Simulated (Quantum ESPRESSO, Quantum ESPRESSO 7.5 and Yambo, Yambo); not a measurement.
## Quasiparticle gap of TlBr (Pm-3m) in Yambo

Aim: the G0W0 gap of TlBr (Pm-3m) on PBE, step by step.

Program: Quantum ESPRESSO 7.5 and Yambo 5.3.0. Level of theory: PBE and many-body steps on it, plane waves. Results are calculated unless marked as measured.

Report form: the programs' logs are mostly left out.

### 1. Starting point

The structure is cubic, space group Pm-3m (No. 221). The conventional cell has a = 3.980 Å, b = 3.980 Å, c = 3.980 Å, α = 90.00°, β = 90.00°, γ = 90.00°. Tl has 8 Br at 3.45 Å nearest. Br has 8 Tl at 3.45 Å nearest. Farther neighbours and most contacts between anions are not listed.

The cell and positions come from the Crystallography Open Database and are kept as given unless a step says otherwise. Spin-orbit coupling is left out unless a step names it.

### 2. Ground state

This step: Quantum ESPRESSO 7.5; DFT, PBE, plane waves, norm-conserving pseudopotentials.

The ground-state density comes first.

File pw.in:

```
&control
  calculation = 'scf'
  prefix = 'x'
  outdir = 'o'
  pseudo_dir = 'pseudo'
/
&system
  ibrav = 0
  nat = 2
  ntyp = 2
  ecutwfc = 54.0
  nbnd = 15
  force_symmorphic = .true.
/
&electrons
  conv_thr = 1e-10
  electron_maxstep = 80
  mixing_beta = 0.5
/
ATOMIC_SPECIES
  Tl 204.38 Tl.upf
  Br 79.904 Br.upf
CELL_PARAMETERS angstrom
  3.9800000000 0.0000000000 0.0000000000
  0.0000000000 3.9800000000 0.0000000000
  0.0000000000 0.0000000000 3.9800000000
ATOMIC_POSITIONS crystal
  Tl 0.0000000000 0.0000000000 0.0000000000
  Br 0.5000000000 0.5000000000 0.5000000000
K_POINTS automatic
  6 6 6 0 0 0
```

On the command line:

```bash
> OMP_NUM_THREADS=1 mpirun -n 4 pw.x -nk 4 -in pw.in > pw.out
```

Wall time 4.3 s (4 MPI ranks of Arm Neoverse V1, shared host); peak memory 0.22 GiB; 17 s of CPU time.

This step gave:

- total energy: -2084.4321 eV
- gap: 1.863 eV
- k of the valence top: 0, 0, -0.5
- k of the conduction bottom: 0, 0, -0.5
- least direct gap: 1.863 eV

The gap is direct, at (0.000, 0.000, -0.500).

### 3. Bands along the symmetry lines

The cheap functional maps the bands first; the places of the edges decide which points the dearer methods must see.

File pw.in:

```
&control
  calculation = 'bands'
  prefix = 'x'
  outdir = 'o'
  pseudo_dir = 'pseudo'
/
&system
  ibrav = 0
  nat = 2
  ntyp = 2
  ecutwfc = 54.0
  nbnd = 16
  force_symmorphic = .true.
/
&electrons
  conv_thr = 1e-9
  electron_maxstep = 80
  diago_full_acc = .true.
  diago_thr_init = 5e-6
/
ATOMIC_SPECIES
  Tl 204.38 Tl.upf
  Br 79.904 Br.upf
CELL_PARAMETERS angstrom
  3.9800000000 0.0000000000 0.0000000000
  0.0000000000 3.9800000000 0.0000000000
  0.0000000000 0.0000000000 3.9800000000
ATOMIC_POSITIONS crystal
  Tl 0.0000000000 0.0000000000 0.0000000000
  Br 0.5000000000 0.5000000000 0.5000000000
K_POINTS crystal
  50
  0.00000000 0.00000000 0.00000000 1
  0.00000000 0.06250000 0.00000000 1
  0.00000000 0.12500000 0.00000000 1
  0.00000000 0.18750000 0.00000000 1
  0.00000000 0.25000000 0.00000000 1
  0.00000000 0.31250000 0.00000000 1
  0.00000000 0.37500000 0.00000000 1
  0.00000000 0.43750000 0.00000000 1
  0.00000000 0.50000000 0.00000000 1
  0.06250000 0.50000000 0.00000000 1
  0.12500000 0.50000000 0.00000000 1
  0.18750000 0.50000000 0.00000000 1
  0.25000000 0.50000000 0.00000000 1
  0.31250000 0.50000000 0.00000000 1
  0.37500000 0.50000000 0.00000000 1
  0.43750000 0.50000000 0.00000000 1
  0.50000000 0.50000000 0.00000000 1
  0.43750000 0.43750000 0.00000000 1
  0.37500000 0.37500000 0.00000000 1
  0.31250000 0.31250000 0.00000000 1
  0.25000000 0.25000000 0.00000000 1
  0.18750000 0.18750000 0.00000000 1
  0.12500000 0.12500000 0.00000000 1
  0.06250000 0.06250000 0.00000000 1
  0.00000000 0.00000000 0.00000000 1
  0.06250000 0.06250000 0.06250000 1
  0.12500000 0.12500000 0.12500000 1
  0.18750000 0.18750000 0.18750000 1
  0.25000000 0.25000000 0.25000000 1
  0.31250000 0.31250000 0.31250000 1
  0.37500000 0.37500000 0.37500000 1
  0.43750000 0.43750000 0.43750000 1
  0.50000000 0.50000000 0.50000000 1
  0.43750000 0.50000000 0.43750000 1
  0.37500000 0.50000000 0.37500000 1
  0.31250000 0.50000000 0.31250000 1
  0.25000000 0.50000000 0.25000000 1
  0.18750000 0.50000000 0.18750000 1
  0.12500000 0.50000000 0.12500000 1
  0.06250000 0.50000000 0.06250000 1
  0.00000000 0.50000000 0.00000000 1
  0.50000000 0.50000000 0.50000000 1
  0.50000000 0.50000000 0.43750000 1
  0.50000000 0.50000000 0.37500000 1
  0.50000000 0.50000000 0.31250000 1
  0.50000000 0.50000000 0.25000000 1
  0.50000000 0.50000000 0.18750000 1
  0.50000000 0.50000000 0.12500000 1
  0.50000000 0.50000000 0.06250000 1
  0.50000000 0.50000000 0.00000000 1
```

The job ended after 3.1 s (4 MPI ranks; peak memory 0.2 GiB).

This step gave:

| Property | Result |
| --- | --- |
| gap | 1.863 eV |
| k of the valence top | 0, 0.5, 0 |
| k of the conduction bottom | 0, 0.5, 0 |
| least direct gap | 1.863 eV |

The gap is 1.863 eV, as in the run before at this level.

The electronic bands at the labelled points (eV, zero at the top of the highest filled band):

```csv
point,band 7,band 8,band 9,band 10,band 11,band 12,band 13,band 14
Γ,-4.65,-1.30,-1.30,-1.30,7.02,7.02,7.23,7.23
halfway,-5.10,-1.06,-1.06,-0.92,4.08,6.49,6.49,7.40
X,-5.53,-0.80,-0.80,0.00,1.86,5.77,5.77,8.04
halfway,-5.00,-2.09,-1.12,-0.76,3.40,5.11,6.39,8.69
M,-3.75,-2.92,-2.92,-0.71,4.88,4.88,7.39,7.70
halfway,-4.99,-2.18,-0.91,-0.37,3.63,5.45,6.50,8.66
Γ,-4.65,-1.30,-1.30,-1.30,7.02,7.02,7.23,7.23
halfway,-4.73,-1.84,-1.84,-0.57,4.45,4.45,4.91,10.01
R,-2.76,-1.92,-1.92,-1.92,2.15,2.15,2.15,12.81
halfway,-4.47,-2.06,-1.43,-1.39,3.49,3.65,5.83,9.77
X,-5.53,-0.80,-0.80,0.00,1.86,5.77,5.77,8.04
jump to R,-2.76,-1.92,-1.92,-1.92,2.15,2.15,2.15,12.81
halfway,-3.34,-2.49,-2.49,-1.38,3.42,3.42,4.13,9.71
M,-3.75,-2.92,-2.92,-0.71,4.88,4.88,7.39,7.70
```

### 4. Empty states on the mesh, 4×4×4 mesh, 153 bands

The sums over transitions need many empty states on a uniform mesh; this step solves for them.

File pw.in:

```
&control
  calculation = 'nscf'
  prefix = 'x'
  outdir = 'o'
  pseudo_dir = 'pseudo'
/
&system
  ibrav = 0
  nat = 2
  ntyp = 2
  ecutwfc = 54.0
  nbnd = 153
  force_symmorphic = .true.
/
&electrons
  conv_thr = 1e-9
  electron_maxstep = 80
  diago_full_acc = .true.
  diago_thr_init = 5e-6
/
ATOMIC_SPECIES
  Tl 204.38 Tl.upf
  Br 79.904 Br.upf
CELL_PARAMETERS angstrom
  3.9800000000 0.0000000000 0.0000000000
  0.0000000000 3.9800000000 0.0000000000
  0.0000000000 0.0000000000 3.9800000000
ATOMIC_POSITIONS crystal
  Tl 0.0000000000 0.0000000000 0.0000000000
  Br 0.5000000000 0.5000000000 0.5000000000
K_POINTS automatic
  4 4 4 0 0 0
```

It took 11 s on 4 MPI ranks; peak memory 0.34 GiB.

This step gave:

* gap: 1.863 eV
* k of the valence top: 0, 0, -0.5
* k of the conduction bottom: 0, 0, -0.5
* least direct gap: 1.863 eV
* k points computed: 10
* lowest point of the top converged band, above the valence top: 91.7020 eV

On this mesh the gap is 1.863 eV.

### 5. Conversion and set-up

This step: Yambo 5.3.0; conversion and set-up on PBE, plane waves, norm-conserving pseudopotentials.

The states are converted to the many-body program's format and the q mesh is built.

On the command line:

```bash
> (cd o/x.save; p2y > p2y.log; mv SAVE ../..); yambo > setup.log
```

### 6. Screening and self-energy, 4×4×4 mesh, 153 bands, screening to 129.3 eV

G0W0 replaces the xc potential by the self-energy, built once from these orbitals. Only a window of levels is corrected, while the sums run over the empty bands that the input names.

This step: G0W0 on PBE, plane waves, norm-conserving pseudopotentials.

File gw1.in:

```
HF_and_locXC
gw0
dyson
ppa
em1d
rim_cut
RandQpts= 1000000
RandGvec= 1 RL
EXXRLvcs= 54 Ry
VXCRLvcs= 216 Ry
Chimod= "HARTREE"
% BndsRnXp
 1 | 153 |
%
NGsBlkXp= 9.5 Ry
% LongDrXp
 1 | 1 | 1 |
%
% GbndRnge
 1 | 153 |
%
DysSolver= "n"
ExtendOut
PPAPntXp= 27.21138 eV
% QPkrange
 1 | 10 | 8 | 16 |
%
```

On the command line:

```bash
> OMP_NUM_THREADS=1 mpirun -n 4 yambo -F gw1.in -J gw1 -C gw1 > gw1.log
```

Numbers from this step:

| Property | Result |
| --- | --- |
| G0W0 gap on the mesh | 2.832 eV |
| starting gap on the mesh | 1.863 eV |
| k of the valence top | 0, 0, -0.5 |
| k of the conduction bottom | 0, 0, -0.5 |
| least direct G0W0 gap on the computed points | 2.832 eV |
| Z at the valence top | 0.8059 |
| Z at the conduction bottom | 0.8315 |

The gap on the mesh goes from 1.86 eV to 2.83 eV, a correction of +0.97 eV.

Limits: finite bands, cutoff and mesh; exchange with frozen shells missing; no spin-orbit coupling; coarse k mesh. v1 is the top filled band, c1 the lowest empty one. Levels before and after the correction, in eV, zero at the valence-band top of each column:

```csv
,conduction bottom,valence top
Kohn-Sham,1.86,0.00
G0W0,2.83,0.00
```

```csv
,level,energy (eV)
Kohn-Sham,(0 0 -0.5) v3-v2,-0.799
Kohn-Sham,(0 0 -0.5) v1,0.000
Kohn-Sham,(0 0 -0.5) c1,1.863
Kohn-Sham,(0 0 -0.5) c2-c3,5.773
Kohn-Sham,(0 0 -0.5) c4,8.044
G0W0,(0 0 -0.5) v3-v2,-0.705
G0W0,(0 0 -0.5) v1,0.000
G0W0,(0 0 -0.5) c1,2.832
G0W0,(0 0 -0.5) c2-c3,6.939
G0W0,(0 0 -0.5) c4,9.215
```

### 7. Where the time went

Times are wall times on the hardware named with each run, good to a factor of about two.

```csv
step,time,memory (GiB)
ground state,4.3 s,0.22
bands along the symmetry lines,3.1 s,0.2
empty states on the mesh,11 s,0.34
```

### 8. Summary of results

```yaml
pbe_gap: 1.86 eV, direct
g0w0_gap_on_the_mesh: 2.83 eV
gw_settings: 4×4×4 mesh, 153 bands, screening to 129.3 eV, Godby-Needs plasmon pole
known_limits: not at the basis limit; exchange with frozen shells missing; no spin-orbit coupling; coarse k mesh
```

**Reading.** G0W0 moves the gap on the mesh from 1.86 eV to 2.83 eV (+0.97 eV), with Z of 0.81 and 0.83 at the edges. The dearest step here is «screening and self-energy». Bands and cutoff are finite, so the gap is not at the basis limit. The miss can reach some tenths of an eV and take either sign; the mesh is an error of its own. The 4×4×4 mesh is coarse for this cell, which bears on the long-range parts of exchange and screening. Where an edge is built on 6p states of lead, bismuth or thallium, scalar-relativistic gaps usually stand too wide, by a few tenths to over one eV. The norm-conserving file of at least one element keeps a d shell over frozen s and p shells of the same row. Exchange with those shells is missing from the self-energy, an error of 0.3 to 0.9 eV in cases checked, whose sign depends on which edge lies on those atoms. The many-body steps are scalar-relativistic: spin-orbit coupling is not in them.

[Paths, hosts, dates, memory and timing lines, banners, echoed tables and standing remarks are left out of the program output.]

[Logs are printed without paths, hosts, clocks, repeated set-up lines and the standing remarks that a program may print on its own settings, such as how far it seeks lower states.]

[Runs of the session that timed out or met a known fault of the program may be left out.]

[Hosts, paths, dates, database ids (printed as entryN), source tags and the programs' standing remarks are cut or masked in the printed files.]
